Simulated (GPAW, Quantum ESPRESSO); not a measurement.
**Core-hole calculation of the Sn K edge in SnP (Fm-3m)**

Do two independent programs agree on the Sn K edge of SnP (Fm-3m)? The same cell and functional are run with XSpectra and with GPAW.

Calculated with Quantum ESPRESSO 7.5; core-hole supercells, plane-wave PAW LDA (first program; GPAW 26.7.0 follows as the second).

This is a report of a sequence of runs, with most program output left out.

### 1. The structure

It takes space group Fm-3m (No. 225, cubic). The conventional cell has a = 5.559 Å, b = 5.559 Å, c = 5.559 Å, α = 90.00°, β = 90.00°, γ = 90.00°. Nearest to Sn lie 6 P at 2.78 Å. Nearest to P lie 6 Sn at 2.78 Å. Farther neighbours are not listed.

### 2. Ground state of the crystal (Quantum ESPRESSO)

A plain self-consistent run shows whether there is a gap, which decides the set-up of the core-hole run.

The PAW data sets are made with ld1.x, with reconstruction data.

scf.in reads:

```
&control
   calculation='scf', prefix='x', pseudo_dir='../pp', outdir='tmp', tprnfor=.true.
/
&system
   ibrav=0, nat=2, ntyp=2, nbnd=14
   ecutwfc=47, ecutrho=280
   occupations='smearing', smearing='mv', degauss=0.015
/
&electrons
   conv_thr=2.0e-08, electron_maxstep=120
   mixing_beta=0.5
/
ATOMIC_SPECIES
Sn3 1.0 Sn.lda-dn-kjpaw.UPF
P 1.0 P.lda-nl-kjpaw.UPF
CELL_PARAMETERS angstrom
  0.00000000 2.77933635 2.77933635
  2.77933635 0.00000000 2.77933635
  2.77933635 2.77933635 0.00000000
ATOMIC_POSITIONS crystal
Sn3  0.50000000 0.50000000 0.50000000
P    0.00000000 0.00000000 0.00000000
K_POINTS automatic
8 8 8 0 0 0
```

Started as:

```sh
> OMP_NUM_THREADS=1 mpirun --oversubscribe --bind-to none -np 4 pw.x -nk 4 -in scf.in > scf.out
```

Wall time 3.8 s (4 MPI ranks of Arm Neoverse V2, shared host); peak memory 0.07 GiB.

Absorbing atoms carry a label of their own (element plus a letter or digit), as the spectrum program needs them as separate species.

The mesh shows no gap, so the system is treated as a metal and the core electron is put at the Fermi level (neutral cell).

### 3. Spectrum without a core hole, Sn atom 1 (Quantum ESPRESSO)

Without a hole the spectrum is the empty density of states of the right symmetry on the absorber, weighted by matrix elements. It needs only the small cell and serves as the baseline.

The absorber has 6 P at 2.78 Å (octahedral, site symmetry m-3m).

xspectra.in reads:

```
&input_xspectra
   calculation='xanes_dipole', edge='K'
   prefix='x', outdir='tmp', xiabs=1, xe0=9.987
   xonly_plot=.false., x_save_file='xanes.sav'
   xniter=3000, xcheck_conv=20, xerror=0.005
   xcoordcrys=.false., xepsilon(1)=1, xepsilon(2)=0, xepsilon(3)=0
/
&plot
   xnepoint=501, xemin=-10, xemax=70, terminator=.true., cut_occ_states=.true.
   xgamma=0.4
/
&pseudos
   filecore='../Sn.wfc'
/
&cut_occ
   cut_desmooth=0.1, cut_stepl=0.05, cut_stepu=0.05, cut_ierror=1e-5
/
7 7 7 0 0 0
```

Started as:

```sh
> OMP_NUM_THREADS=1 mpirun --oversubscribe --bind-to none -np 4 xspectra.x -nk 4 -in xspectra.in > xspectra.out
```

It took 27 s on 4 MPI ranks; peak memory 0.07 GiB; 1.8 min of CPU time.

The core hole lives too briefly for so narrow a line (tabulated full width 8.5 eV). The run keeps xgamma small, and the tables are broadened afterwards: Lorentzian half width 4.25 eV (not a setting of the program: the run's 0.4 eV curve was folded afterwards with a further Lorentzian).

The Sn K spectrum, Sn atom 1, no core hole (energy from the energy zero of the input (xe0, at the border of filled and empty states); intensity scaled to a mean of 1 over the first 20 eV; folded afterwards to Lorentzian half width 4.25 eV; the points at xe0, where the cut of filled states can leave a spike, are interpolated):

```
E (eV)  intensity
 -2.00       0.43
 -1.25       0.50
 -0.50       0.57
  0.25       0.65
  1.00       0.73
  1.75       0.81
  2.50       0.89
  3.25       0.95
  4.00       1.00
  4.75       1.04
  5.50       1.07
  6.25       1.09
  7.00       1.10
  7.75       1.09
  8.50       1.09
  9.25       1.07
 10.00       1.06
 10.75       1.04
 11.50       1.03
 12.25       1.02
 13.00       1.02
 13.75       1.01
 14.50       1.01
 15.25       1.02
 16.00       1.02
 16.75       1.03
 17.50       1.03
 18.25       1.03
 19.00       1.02
 19.75       1.01
 20.50       0.99
 21.25       0.97
 22.00       0.96
 22.75       0.95
 23.50       0.94
 24.25       0.94
 25.00       0.95
 25.75       0.97
 26.50       0.99
 27.25       1.00
 28.00       1.02
 28.75       1.03
 29.50       1.04
 30.25       1.05
 31.00       1.05
 31.75       1.06
```

Main maxima below 30 eV (height): 7.3 eV (1.10) and 17.5 eV (1.03). A K edge sees empty p states on the absorber.

### 4. Supercell without a hole, the energy reference (Quantum ESPRESSO)

The photon energy needs a difference of total energies, so the cell and mesh of the coming hole run are first run without a hole.

scf.in reads:

```
&control
   calculation='scf', prefix='x', pseudo_dir='../pp', outdir='tmp', tprnfor=.true.
/
&system
   ibrav=0, nat=8, ntyp=2, nbnd=47
   ecutwfc=47, ecutrho=280
   occupations='smearing', smearing='mv', degauss=0.015
/
&electrons
   conv_thr=8.0e-08, electron_maxstep=120
   mixing_beta=0.5
/
ATOMIC_SPECIES
Sn 1.0 Sn.lda-dn-kjpaw.UPF
P 1.0 P.lda-nl-kjpaw.UPF
CELL_PARAMETERS angstrom
  0.00000000 0.00000000 5.55867269
  5.55867269 0.00000000 0.00000000
  0.00000000 5.55867269 0.00000000
ATOMIC_POSITIONS crystal
Sn   0.50000000 0.50000000 0.50000000
Sn   0.50000000 0.00000000 0.00000000
Sn   0.00000000 0.00000000 0.50000000
Sn   0.00000000 0.50000000 0.00000000
P    0.00000000 0.00000000 0.00000000
P    0.00000000 0.50000000 0.50000000
P    0.50000000 0.50000000 0.00000000
P    0.50000000 0.00000000 0.50000000
K_POINTS automatic
5 5 5 0 0 0
```

Started as:

```sh
> OMP_NUM_THREADS=1 mpirun --oversubscribe --bind-to none -np 4 pw.x -nk 4 -in scf.in > scf.out
```

Run time: 18 s. Hardware: 4 MPI ranks; peak memory 0.2 GiB.

Reference energy: -708914.855 eV with the cores included.

### 5. The atom with a core hole (Quantum ESPRESSO)

The frozen core must hold the hole, so the absorber gets a data set of its own.

Sn.lda-dn-kjpaw-1sch.ld1.in reads:

```
&input
   title='Sn', zed=50., rel=1, iswitch=3, dft='PZ',
   config='1s1 2s2 2p6 3s2 3p6 3d10 4s2 4p6 5s2 5p3 4d10'
/
&inputp
   file_pseudopw='Sn.lda-dn-kjpaw-1sch.UPF', author='',
   lpaw=.true.,
   pseudotype=3,
   lloc=-1,
   rcloc=1.9,
   which_augfun='PSQ',
   rmatch_augfun_nc=.true.,
   nlcc=.true.,
   new_core_ps=.true.,
   rcore=1.2,
   tm=.true.,
   zval=15,
   lgipaw_reconstruction=.true., use_paw_as_gipaw=.true.
/
6
5S  1  0  2.00  0.00  1.80  2.00  0.0
5S  1  0  0.00  3.00  1.80  2.00  0.0
5P  2  1  3.00  0.00  2.00  2.30  0.0
5P  2  1  0.00  6.00  2.00  2.30  0.0
4D  3  2  10.00  0.00  1.30  1.60  0.0
4D  3  2  0.00  4.50  1.30  1.60  0.0
```

Started as:

```sh
> ld1.x < Sn.lda-dn-kjpaw-1sch.ld1.in > Sn.lda-dn-kjpaw-1sch.ld1.out
```

Wall time 0.85 s (1 MPI rank); peak memory 0.13 GiB.

Removing the core electron and adding it to the valence shell costs the free atom 29290.9 eV.

### 6. Supercell with XCH, Sn atom 1 (Quantum ESPRESSO)

The holes are 5.6 Å apart. The excited electron is kept in the cell, where it fills the lowest empty states and screens the hole.

scf.in: that of step 4 with these lines changed.

```diff
@@ -4,3 +4,3 @@
 &system
-   ibrav=0, nat=8, ntyp=2, nbnd=47
+   ibrav=0, nat=8, ntyp=3, nbnd=48
    ecutwfc=47, ecutrho=280
@@ -13,2 +13,3 @@
 ATOMIC_SPECIES
+Sn0 1.0 Sn.lda-dn-kjpaw-1sch.UPF
 Sn 1.0 Sn.lda-dn-kjpaw.UPF
@@ -20,3 +21,3 @@
 ATOMIC_POSITIONS crystal
-Sn   0.50000000 0.50000000 0.50000000
+Sn0  0.50000000 0.50000000 0.50000000
 Sn   0.50000000 0.00000000 0.00000000
```

Started as:

```sh
> OMP_NUM_THREADS=1 mpirun --oversubscribe --bind-to none -np 4 pw.x -nk 4 -in scf.in > scf.out
```

The job ended after 21 s (4 MPI ranks; peak memory 0.2 GiB).

Energy with the hole: -679623.954 eV, cores included.

### 7. Spectrum with XCH, Sn atom 1 (Quantum ESPRESSO)

The Lanczos recursion gives the spectrum without computing empty bands; each polarisation needs a run of its own on the full k mesh. xe0 is set between filled and empty states, and states below it are cut, here at the Fermi level, which holds the excited electron. The file of filecore holds the core orbital, taken from the hole-free data set.

xspectra.in: that of step 3 with these lines changed.

```diff
@@ -2,3 +2,3 @@
    calculation='xanes_dipole', edge='K'
-   prefix='x', outdir='tmp', xiabs=1, xe0=9.987
+   prefix='x', outdir='tmp', xiabs=1, xe0=10.296
    xonly_plot=.false., x_save_file='xanes.sav'
@@ -17,2 +17,2 @@
 /
-7 7 7 0 0 0
+4 4 4 0 0 0
```

Started as:

```sh
> OMP_NUM_THREADS=1 mpirun --oversubscribe --bind-to none -np 4 xspectra.x -nk 4 -in xspectra.in > xspectra.out
```

Elapsed: 43 s, on 4 MPI ranks; peak memory 0.14 GiB.

The Sn K spectrum, Sn atom 1, excited-electron core hole (neutral cell) (energy from the energy zero of the input (xe0, at the border of filled and empty states); intensity scaled to a mean of 1 over the first 20 eV; folded afterwards to Lorentzian half width 4.25 eV; the points at xe0, where the cut of filled states can leave a spike, are interpolated):

```csv
E (eV),intensity
-2.0,0.47
-1.0,0.57
0.0,0.69
1.0,0.81
2.0,0.93
3.0,1.02
4.0,1.08
5.0,1.10
6.0,1.10
7.0,1.07
8.0,1.04
9.0,1.02
10.0,1.00
11.0,1.00
12.0,0.99
13.0,1.00
14.0,1.00
15.0,1.00
16.0,1.01
17.0,1.01
18.0,1.00
19.0,0.98
20.0,0.96
21.0,0.95
22.0,0.94
23.0,0.94
24.0,0.96
25.0,0.98
26.0,1.01
27.0,1.04
28.0,1.06
29.0,1.07
30.0,1.09
31.0,1.10
32.0,1.11
```

Main maxima below 30 eV (height): 5.4 eV (1.10). 

### 8. The field without a hole (GPAW)

The second program starts from its own ground state, on the same cell and functional.

scf.py reads:

```python
import numpy as np
from ase import Atoms
from ase.parallel import parprint, paropen
from gpaw import GPAW, PW, FermiDirac, Mixer, MixerDif, setup_paths
from gpaw.test import gen
setup_paths.insert(0, '.')
gen('Sn', name='nch1s', xcname='LDA', corehole=(1, 0, 0), write_xml=True)
from gpaw.mpi import world
world.barrier()

atoms = Atoms('SnP',
    cell=[[0, 2.77933635, 2.77933635],
     [2.77933635, 0, 2.77933635],
     [2.77933635, 2.77933635, 0]],
    scaled_positions=[[0.5, 0.5, 0.5],
     [0, 0, 0]],
    pbc=True)
atoms.calc = calc = GPAW(legacy_gpaw=True, mode=PW(500, force_complex_dtype=True), xc='LDA', setups={0: 'nch1s'},
    kpts={'size': (8, 8, 8), 'gamma': True}, occupations=FermiDirac(0.05),
    charge=0, mixer=Mixer(0.1, 5, 50), maxiter=150,
    convergence={'density': 0.0001, 'eigenstates': 1e-6}, txt='scf.txt')
energy = atoms.get_potential_energy() + calc.get_reference_energy()
ef = calc.get_fermi_level()
out = dict(energy=energy, fermi=ef, forces=atoms.get_forces().tolist())
parprint(f'all-electron energy {energy:.4f} eV, Fermi level {ef:.4f} eV')
ev = np.array([[calc.get_eigenvalues(k, s) for k in range(len(calc.get_ibz_k_points()))] for s in range(calc.get_number_of_spins())])
out['homo'], out['lumo'], out['counts'] = ev[ev < ef].max(), ev[ev > ef].min(), sorted(set((ev < ef).sum((0, 2)).tolist()))
out['filled'] = (ev[:, 0] < ef).sum(1).tolist()
import json
with paropen('out.json', 'w') as f:
    json.dump(out, f)
```

Started as:

```sh
> OMP_NUM_THREADS=1 mpirun -n 4 gpaw python scf.py
```

The mesh shows no gap, so the system is treated as a metal and the core electron is put at the Fermi level (neutral cell).

### 9. Spectrum without a core hole, Sn atom 1 (GPAW)

Without a hole the spectrum is the empty density of states of the right symmetry on the absorber, weighted by matrix elements. It needs only the small cell and serves as the baseline. The data set with a hole of occupation 0 only carries the core orbital.

xas.py reads:

```python
import numpy as np
from ase import Atoms
from ase.parallel import parprint, paropen
from gpaw import GPAW, PW, FermiDirac, Mixer, MixerDif, setup_paths
from gpaw.test import gen
setup_paths.insert(0, '.')
gen('Sn', name='nch1s', xcname='LDA', corehole=(1, 0, 0), write_xml=True)
from gpaw.mpi import world
world.barrier()

atoms = Atoms('SnP',
    cell=[[0, 2.77933635, 2.77933635],
     [2.77933635, 0, 2.77933635],
     [2.77933635, 2.77933635, 0]],
    scaled_positions=[[0.5, 0.5, 0.5],
     [0, 0, 0]],
    pbc=True)
atoms.calc = calc = GPAW(legacy_gpaw=True, mode=PW(500, force_complex_dtype=True), xc='LDA', setups={0: 'nch1s'},
    kpts={'size': (11, 11, 11), 'gamma': True}, occupations=FermiDirac(0.1),
    charge=0, mixer=Mixer(0.1, 5, 50), maxiter=150,
    convergence={'density': 0.0001, 'eigenstates': 1e-6}, txt='scf.txt')
energy = atoms.get_potential_energy() + calc.get_reference_energy()
ef = calc.get_fermi_level()
out = dict(energy=energy, fermi=ef, forces=atoms.get_forces().tolist())
parprint(f'all-electron energy {energy:.4f} eV, Fermi level {ef:.4f} eV')
ev = np.array([[calc.get_eigenvalues(k, s) for k in range(len(calc.get_ibz_k_points()))] for s in range(calc.get_number_of_spins())])
out['homo'], out['lumo'], out['counts'] = ev[ev < ef].max(), ev[ev > ef].min(), sorted(set((ev < ef).sum((0, 2)).tolist()))
out['filled'] = (ev[:, 0] < ef).sum(1).tolist()

from ase.units import Ha
from gpaw.xas import dipole_matrix_elements
nb = int(calc.get_number_of_electrons() / 2) + 29
top = nb
nscf = calc.fixed_density(kpts={'size': (10, 10, 10), 'gamma': True},
    convergence={'eigenstates': 1.0}, txt='nscf.txt')
nscf.diagonalize_full_hamiltonian(nbands=nb)
cell = atoms.cell.array
ops = [cell.T @ U.T @ np.linalg.inv(cell.T) for U in nscf.wfs.kd.symmetry.op_scc]
E = np.arange(-25, 34, 0.1)
fwhm = np.interp(E, [4, 25], [8.49, 8.49])
Y, X, zero, highest = 0, 0, 1e9, 1e9
for spin in range(nscf.get_number_of_spins()):
    wfs = nscf.wfs
    mine = wfs.bd.get_slice()  # this rank's bands
    A = dipole_matrix_elements(wfs.setups[0])
    eps = np.zeros((wfs.kd.nibzkpts, nb))
    d = np.zeros((3, A.shape[1], wfs.kd.nibzkpts, nb), complex)
    for kpt in wfs.kpt_u:
        if kpt.s == spin and 0 in kpt.P_ani:
            eps[kpt.k, mine] = kpt.eps_n * Ha
            d[:, :, kpt.k, mine] = (kpt.weight * wfs.nspins / 2) ** 0.5 * np.inner(A, kpt.P_ani[0])
    world.sum(eps)
    world.sum(d)
    T = np.einsum('amkn,bmkn->abkn', d, d.conj()).real
    T = sum(np.einsum('ai,ijkn,bj->abkn', R, T, R) for R in ops) / len(ops)
    empty = eps > ef
    zero, highest = min(zero, eps[empty].min()), min(highest, eps[:, top - 1].min())
    lines = [(eps, T, empty)] if spin == 0 else lines + [(eps, T, empty)]
for eps, T, empty in lines:
    f = np.einsum('aakn->akn', T).reshape(3, -1)
    x = eps.ravel() - zero
    w = np.interp(x, E, fwhm) / 2.35482
    g = np.exp(-0.5 * ((E[:, None] - x) / w) ** 2) / (w * (2 * np.pi) ** 0.5)
    Y = Y + (f * empty.ravel()) @ g.T
    X = X + (f * ~empty.ravel()) @ g.T
out.update(E=E.round(2).tolist(), xas=Y.tolist(), xes=X.tolist(), zero=zero, valid=highest - zero, nk=len(eps), nb=nb)
for i in range(0, len(E), 10):
    parprint(f'{E[i]:7.2f}', *(f'{v:10.3e}' for v in Y[:, i]))
import json
with paropen('out.json', 'w') as f:
    json.dump(out, f)
```

Started as:

```sh
> OMP_NUM_THREADS=1 mpirun -n 4 gpaw python xas.py
```

The Sn K spectrum, Sn atom 1, no core hole (energy from the lowest empty level; intensity scaled to a mean of 1 over the first 20 eV):

```
E (eV)  intensity
  -2.0       0.35
  -1.4       0.43
  -0.8       0.51
  -0.2       0.60
   0.4       0.70
   1.0       0.79
   1.6       0.88
   2.2       0.96
   2.8       1.04
   3.4       1.10
   4.0       1.16
   4.6       1.19
   5.2       1.22
   5.8       1.23
   6.4       1.23
   7.0       1.22
   7.6       1.20
   8.2       1.18
   8.8       1.15
   9.4       1.11
  10.0       1.08
  10.6       1.04
  11.2       1.01
  11.8       0.98
  12.4       0.96
  13.0       0.94
  13.6       0.92
  14.2       0.91
  14.8       0.90
  15.4       0.89
  16.0       0.89
  16.6       0.88
  17.2       0.87
  17.8       0.86
  18.4       0.85
  19.0       0.83
  19.6       0.81
  20.2       0.79
  20.8       0.77
  21.4       0.75
  22.0       0.74
  22.6       0.72
  23.2       0.71
  23.8       0.71
  24.4       0.71
  25.0       0.71
  25.6       0.72
  26.2       0.73
  26.8       0.74
  27.4       0.75
  28.0       0.76
  28.6       0.77
  29.2       0.76
  29.8       0.76
  30.4       0.75
  31.0       0.73
```

Main maxima below 27 eV (height): 6.2 eV (1.23). 

The same matrix elements for filled bands give the Sn K emission of Sn atom 1 (ground-state approximation; energy from the lowest empty level, largest value 1):

```
E (eV)  emission
-24.00      0.00
-23.25      0.00
-22.50      0.00
-21.75      0.00
-21.00      0.00
-20.25      0.00
-19.50      0.00
-18.75      0.01
-18.00      0.01
-17.25      0.02
-16.50      0.03
-15.75      0.04
-15.00      0.05
-14.25      0.07
-13.50      0.09
-12.75      0.11
-12.00      0.15
-11.25      0.19
-10.50      0.24
 -9.75      0.30
 -9.00      0.38
 -8.25      0.47
 -7.50      0.56
 -6.75      0.67
 -6.00      0.77
 -5.25      0.86
 -4.50      0.94
 -3.75      0.98
 -3.00      1.00
 -2.25      0.98
 -1.50      0.93
 -0.75      0.85
  0.00      0.75
  0.75      0.63
  1.50      0.52
  2.25      0.41
  3.00      0.31
```

Emission maxima: -3.0 eV (1.00).

### 10. Supercell without a hole, the energy reference (GPAW)

Total energies of two programs can't be mixed, so the cell and mesh of GPAW's hole run get a reference energy of their own.

scf.py: that of step 8 with these lines changed.

```diff
@@ -10,11 +10,17 @@
 
-atoms = Atoms('SnP',
-    cell=[[0, 2.77933635, 2.77933635],
-     [2.77933635, 0, 2.77933635],
-     [2.77933635, 2.77933635, 0]],
+atoms = Atoms('Sn4P4',
+    cell=[[0, 0, 5.55867269],
+     [5.55867269, 0, 0],
+     [0, 5.55867269, 0]],
     scaled_positions=[[0.5, 0.5, 0.5],
-     [0, 0, 0]],
+     [0.5, 0, 0],
+     [0, 0, 0.5],
+     [0, 0.5, 0],
+     [0, 0, 0],
+     [0, 0.5, 0.5],
+     [0.5, 0.5, 0],
+     [0.5, 0, 0.5]],
     pbc=True)
 atoms.calc = calc = GPAW(legacy_gpaw=True, mode=PW(500, force_complex_dtype=True), xc='LDA', setups={0: 'nch1s'},
-    kpts={'size': (8, 8, 8), 'gamma': True}, occupations=FermiDirac(0.05),
+    kpts={'size': (5, 5, 5), 'gamma': True}, occupations=FermiDirac(0.1),
     charge=0, mixer=Mixer(0.1, 5, 50), maxiter=150,
```

Started as:

```sh
> OMP_NUM_THREADS=1 mpirun -n 4 gpaw python scf.py
```

Reference energy: -708596.009 eV with the cores included.

(Continued in part 2 of 2.)

[Logs are printed without paths, hosts, clocks, repeated set-up lines and the standing remarks that a program may print on its own settings, such as how far it seeks lower states.]

[Hosts, paths, dates, database ids (printed as entryN), source tags and the programs' standing remarks are cut or masked in the printed files.]

[Lists of maxima count a maximum above −3 eV only where it reaches 4 % of the highest in the window and stands out from its surroundings by 2 % of it (1.5 % where it reaches 55 %); shoulders and weaker maxima are passed over, and of the rest the first, up to two pre-edge ones and the few strongest are named.]
